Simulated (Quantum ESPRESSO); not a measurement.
# Grüneisen parameters and expansion of ScF3 (Pm-3m), part 3 of 8

Aim: how the vibrations of ScF3 shift with volume, and the expansion that follows.

Measurements to reproduce:
- volume expansion coefficient -24 1e-6/K near room temperature (given in “Descriptors for thermal expansion in solids”, 2017, arXiv:1701.03966)

Quantum ESPRESSO 7.5; DFT LDA, scalar-relativistic, plane waves, GBRV ultrasoft pseudopotentials.

So far. Step 2 (Probe on a coarse mesh): The start is under -2.9 GPa at this level and looks like an insulator or semiconductor on this mesh. Step 3 (Relaxation): After the last step pw.x solved the final cell once more on a basis chosen for it, which moves the energy without moving the atoms.

## 4. Ground state at this cell

A tight ground state at this cell gives the energy of this member; its pressure is the stress at this cutoff, which can carry an offset from the finite basis.

File scf.in:

```
&control
   calculation = 'scf'
   prefix = 'x'
   outdir = './tmp'
   pseudo_dir = './pseudo'
   tprnfor = .true.
   tstress = .true.
/
&system
   ibrav = 0
   nat = 4
   ntyp = 2
   ecutwfc = 45.0
   ecutrho = 270.0
   occupations = 'fixed'
   nbnd = 18
/
&electrons
   conv_thr = 1.0d-12
   mixing_beta = 0.7
   electron_maxstep = 100
/
ATOMIC_SPECIES
 Sc     44.9559  Sc.upf
 F      18.9984  F.upf
CELL_PARAMETERS angstrom
     3.972976608    0.000000000    0.000000000
     0.000000000    3.972976608    0.000000000
     0.000000000    0.000000000    3.972976608
ATOMIC_POSITIONS crystal
 Sc     0.000000000   0.000000000   0.000000000
 F      0.500000000   0.000000000   0.000000000
 F      0.000000000   0.500000000   0.000000000
 F      0.000000000   0.000000000   0.500000000
K_POINTS automatic
 4 4 4 0 0 0
```

Run with:

```bash
$ OMP_NUM_THREADS=1 mpirun -n 8 pw.x -nk 8 -in scf.in > scf.out
```

What it wrote:

```text
[banner, memory and clock lines left out]
Program PWSCF v.7.5

     Message from routine setup:
     using ibrav=0 with symmetry is DISCOURAGED, use correct ibrav instead

     G-vector sticks info

     bravais-lattice index     =            0
     lattice parameter (alat)  =       7.5078  a.u.
     unit-cell volume          =     423.1990 (a.u.)^3
     number of atoms/cell      =            4
     number of atomic types    =            2
     number of electrons       =        32.00
     number of Kohn-Sham states=           18
     kinetic-energy cutoff     =      45.0000  Ry
     charge density cutoff     =     270.0000  Ry
     scf convergence threshold =      1.0E-12
     mixing beta               =       0.7000
     number of iterations used =            8  plain     mixing
     Exchange-correlation=  SLA  PZ   NOGX NOGC
                           (   1   1   0   0   0   0   0)

     celldm(1)=   7.507838  celldm(2)=   0.000000  celldm(3)=   0.000000
     celldm(4)=   0.000000  celldm(5)=   0.000000  celldm(6)=   0.000000

     crystal axes: (cart. coord. in units of alat)
               a(1) = (   1.000000   0.000000   0.000000 )
               a(2) = (   0.000000   1.000000   0.000000 )
               a(3) = (   0.000000   0.000000   1.000000 )

     reciprocal axes: (cart. coord. in units 2 pi/alat)
               b(1) = (  1.000000  0.000000  0.000000 )
               b(2) = (  0.000000  1.000000  0.000000 )
               b(3) = (  0.000000  0.000000  1.000000 )

     PseudoPot. # 1 for Sc read from file:
     ./pseudo/Sc.upf
     Pseudo is Ultrasoft + core correction, Zval = 11.0
     Using radial grid of  849 points,  6 beta functions with:
                l(1) =   0
                l(2) =   0
                l(3) =   1
                l(4) =   1
                l(5) =   2
                l(6) =   2
     Q(r) pseudized with  6 coefficients,  rinner =    1.200   1.200   1.200
                                                       1.200   1.200

     PseudoPot. # 2 for F  read from file:
     ./pseudo/F.upf
     Pseudo is Ultrasoft, Zval =  7.0
     Using radial grid of  799 points,  4 beta functions with:
                l(1) =   0
                l(2) =   0
                l(3) =   1
                l(4) =   1
     Q(r) pseudized with  8 coefficients,  rinner =    0.950   0.950   0.950

     atomic species   valence    mass     pseudopotential
     Sc               11.00    44.95590     Sc( 1.00)
     F                 7.00    18.99840     F ( 1.00)

     48 Sym. Ops., with inversion, found

   Cartesian axes

     site n.     atom                  positions (alat units)
         1        Sc     tau(   1) = (   0.0000000   0.0000000   0.0000000  )
         2        F      tau(   2) = (   0.5000000   0.0000000   0.0000000  )
         3        F      tau(   3) = (   0.0000000   0.5000000   0.0000000  )
         4        F      tau(   4) = (   0.0000000   0.0000000   0.5000000  )

     number of k points=    10
                       cart. coord. in units 2pi/alat
        k(    1) = (   0.0000000   0.0000000   0.0000000), wk =   0.0312500
        k(    2) = (   0.0000000   0.0000000   0.2500000), wk =   0.1875000
        k(    3) = (   0.0000000   0.0000000  -0.5000000), wk =   0.0937500
        k(    4) = (   0.0000000   0.2500000   0.2500000), wk =   0.3750000
        k(    5) = (   0.0000000   0.2500000  -0.5000000), wk =   0.3750000
        k(    6) = (   0.0000000  -0.5000000  -0.5000000), wk =   0.0937500
        k(    7) = (   0.2500000   0.2500000   0.2500000), wk =   0.2500000
        k(    8) = (   0.2500000   0.2500000  -0.5000000), wk =   0.3750000
        k(    9) = (   0.2500000  -0.5000000  -0.5000000), wk =   0.1875000
        k(   10) = (  -0.5000000  -0.5000000  -0.5000000), wk =   0.0312500

     Dense  grid:    31559 G-vectors     FFT dimensions: (  40,  40,  40)

     Smooth grid:    17269 G-vectors     FFT dimensions: (  36,  36,  36)

     Initial potential from superposition of free atoms

     starting charge      31.9980, renormalised to      32.0000
     Starting wfcs are   25 randomized atomic wfcs

     per-process dynamical memory:    24.6 Mb

     Self-consistent Calculation

     iteration #  1     ecut=    45.00 Ry     beta= 0.70
     Davidson diagonalization with overlap
     ethr =  1.00E-02,  avg # of iterations =  1.2

     total energy              =    -240.38652637 Ry
     estimated scf accuracy    <       0.59086330 Ry

     iteration #  2     ecut=    45.00 Ry     beta= 0.70
     Davidson diagonalization with overlap
     ethr =  1.85E-03,  avg # of iterations =  3.9

     total energy              =    -240.45689035 Ry
     estimated scf accuracy    <       0.98517531 Ry

     iteration #  3     ecut=    45.00 Ry     beta= 0.70
     Davidson diagonalization with overlap
     ethr =  1.85E-03,  avg # of iterations =  3.8

     total energy              =    -240.66761547 Ry
     estimated scf accuracy    <       0.01048461 Ry

     iteration #  4     ecut=    45.00 Ry     beta= 0.70
     Davidson diagonalization with overlap
     ethr =  3.28E-05,  avg # of iterations =  3.5

     total energy              =    -240.66919201 Ry
     estimated scf accuracy    <       0.00096957 Ry

     iteration #  5     ecut=    45.00 Ry     beta= 0.70
     Davidson diagonalization with overlap
     ethr =  3.03E-06,  avg # of iterations =  3.8

     total energy              =    -240.66949413 Ry
     estimated scf accuracy    <       0.00012190 Ry

     iteration #  6     ecut=    45.00 Ry     beta= 0.70
     Davidson diagonalization with overlap
     ethr =  3.81E-07,  avg # of iterations =  3.6

     total energy              =    -240.66951857 Ry
     estimated scf accuracy    <       0.00000037 Ry

     iteration #  7     ecut=    45.00 Ry     beta= 0.70
     Davidson diagonalization with overlap
     ethr =  1.17E-09,  avg # of iterations =  3.9

     total energy              =    -240.66951898 Ry
     estimated scf accuracy    <       0.00000013 Ry

     iteration #  8     ecut=    45.00 Ry     beta= 0.70
     Davidson diagonalization with overlap
     ethr =  4.05E-10,  avg # of iterations =  1.6

     total energy              =    -240.66951896 Ry
     estimated scf accuracy    <       0.00000003 Ry

     iteration #  9     ecut=    45.00 Ry     beta= 0.70
     Davidson diagonalization with overlap
     ethr =  1.05E-10,  avg # of iterations =  3.7

     total energy              =    -240.66951897 Ry
     estimated scf accuracy    <          7.7E-10 Ry

     iteration # 10     ecut=    45.00 Ry     beta= 0.70
     Davidson diagonalization with overlap
     ethr =  2.42E-12,  avg # of iterations =  2.2

     total energy              =    -240.66951897 Ry
     estimated scf accuracy    <          6.7E-10 Ry

     iteration # 11     ecut=    45.00 Ry     beta= 0.70
     Davidson diagonalization with overlap
     ethr =  2.09E-12,  avg # of iterations =  3.8

     total energy              =    -240.66951897 Ry
     estimated scf accuracy    <          8.4E-11 Ry

     iteration # 12     ecut=    45.00 Ry     beta= 0.70
     Davidson diagonalization with overlap
     ethr =  2.64E-13,  avg # of iterations =  3.6

     End of self-consistent calculation

          k = 0.0000 0.0000 0.0000 (  2109 PWs)   bands (ev):

   -45.5820 -24.5781 -24.5781 -24.5781 -20.1374 -19.8537 -19.8537  -2.1545
    -2.1545  -2.1545  -1.0258  -1.0258  -1.0258  -0.9506  -0.9506  -0.9506
     5.9485   5.9485

          k = 0.0000 0.0000 0.2500 (  2160 PWs)   bands (ev):

   -45.5789 -24.8509 -24.5755 -24.5755 -20.0533 -19.8505 -19.4140  -2.7924
    -2.0814  -2.0814  -1.4719  -1.2859  -1.2859  -1.0939  -0.9715  -0.9715
     5.9707   6.4374

          k = 0.0000 0.0000-0.5000 (  2168 PWs)   bands (ev):

   -45.5758 -25.0852 -24.5728 -24.5728 -20.0351 -19.8474 -18.9288  -3.5644
    -1.9197  -1.9197  -1.7284  -1.6384  -1.6384  -1.1606  -0.9686  -0.9686
     5.9933   6.9254

          k = 0.0000 0.2500 0.2500 (  2157 PWs)   bands (ev):

   -45.5758 -24.8497 -24.8459 -24.5728 -19.9596 -19.4547 -19.3776  -2.7854
    -2.7504  -2.0996  -2.0151  -1.3370  -1.3017  -1.2648  -1.1887  -0.7861
     6.4443   6.4716

          k = 0.0000 0.2500-0.5000 (  2142 PWs)   bands (ev):

   -45.5727 -25.0818 -24.8447 -24.5701 -19.9463 -19.4137 -18.9259  -3.5577
    -2.7174  -2.4994  -1.8620  -1.6262  -1.4389  -1.2684  -1.2351  -0.6746
     6.4789   6.9456

          k = 0.0000-0.5000-0.5000 (  2160 PWs)   bands (ev):

   -45.5696 -25.0784 -25.0784 -24.5674 -19.9344 -18.9230 -18.9230  -3.5750
    -3.5268  -2.8762  -1.6731  -1.6140  -1.6140  -1.4166  -1.4166  -0.4124
     6.9663   6.9663

          k = 0.2500 0.2500 0.2500 (  2169 PWs)   bands (ev):

   -45.5727 -24.8485 -24.8428 -24.8428 -19.5173 -19.3747 -19.3747  -2.7747
    -2.7300  -2.7300  -2.1396  -2.0325  -2.0325  -0.8578  -0.8578  -0.7254
     6.8298   6.8823

          k = 0.2500 0.2500-0.5000 (  2166 PWs)   bands (ev):

   -45.5697 -25.0784 -24.8434 -24.8397 -19.4665 -19.3718 -18.9231  -3.5512
    -2.7095  -2.6865  -2.5283  -2.3909  -2.0503  -0.8129  -0.7637  -0.6236
     6.8848   7.2788

          k = 0.2500-0.5000-0.5000 (  2176 PWs)   bands (ev):

   -45.5666 -25.0750 -25.0750 -24.8385 -19.4161 -18.9202 -18.9202  -3.5664
    -3.5229  -2.8469  -2.6579  -2.4324  -2.4324  -0.6915  -0.6915  -0.4097
     7.3179   7.3179

          k =-0.5000-0.5000-0.5000 (  2176 PWs)   bands (ev):

   -45.5635 -25.0716 -25.0716 -25.0716 -18.9174 -18.9174 -18.9174  -3.5775
    -3.5189  -3.5189  -2.8171  -2.8171  -2.8171  -0.4071  -0.4071  -0.4071
     7.7020   7.7020

     highest occupied, lowest unoccupied level (ev):    -0.4071    5.9485

!    total energy              =    -240.66951897 Ry
     estimated scf accuracy    <          1.6E-13 Ry

     The total energy is the sum of the following terms:
     one-electron contribution =    -163.44576499 Ry
     hartree contribution      =      93.48721264 Ry
     xc contribution           =     -40.71644354 Ry
     ewald contribution        =    -129.99452308 Ry

     convergence has been achieved in  12 iterations

     Forces acting on atoms (cartesian axes, Ry/au):

     atom    1 type  1   force =     0.00000000    0.00000000    0.00000000
     atom    2 type  2   force =     0.00000000    0.00000000    0.00000000
     atom    3 type  2   force =     0.00000000    0.00000000    0.00000000
     atom    4 type  2   force =     0.00000000    0.00000000    0.00000000

     Total force =     0.000000     Total SCF correction =     0.000000

     Computing stress (Cartesian axis) and pressure

          total   stress  (Ry/bohr**3)                   (kbar)     P=       -0.12
  -0.00000084   0.00000000   0.00000000           -0.12        0.00        0.00
   0.00000000  -0.00000084   0.00000000            0.00       -0.12        0.00
   0.00000000   0.00000000  -0.00000084            0.00        0.00       -0.12

     XML data file, charge density, pseudopotentials, collected wavefunctions
```

The job ended after 3 s (8 MPI ranks of Arm Neoverse V1, shared host).

On a basis chosen for the relaxed cell the pressure is -0.012 GPa, small enough for phonons.

(Continued in part 4 of 8.)

[Logs are printed without paths, hosts, clocks, repeated set-up lines and the standing remarks that a program may print on its own settings, such as how far it seeks lower states.]

[Hosts, paths, dates, database ids (printed as entryN), source tags and the programs' standing remarks are cut or masked in the printed files.]

[A step with changed settings may run another functional than the one named; its input shows which.]

[Of the runs on displaced cells, only some may be shown.]
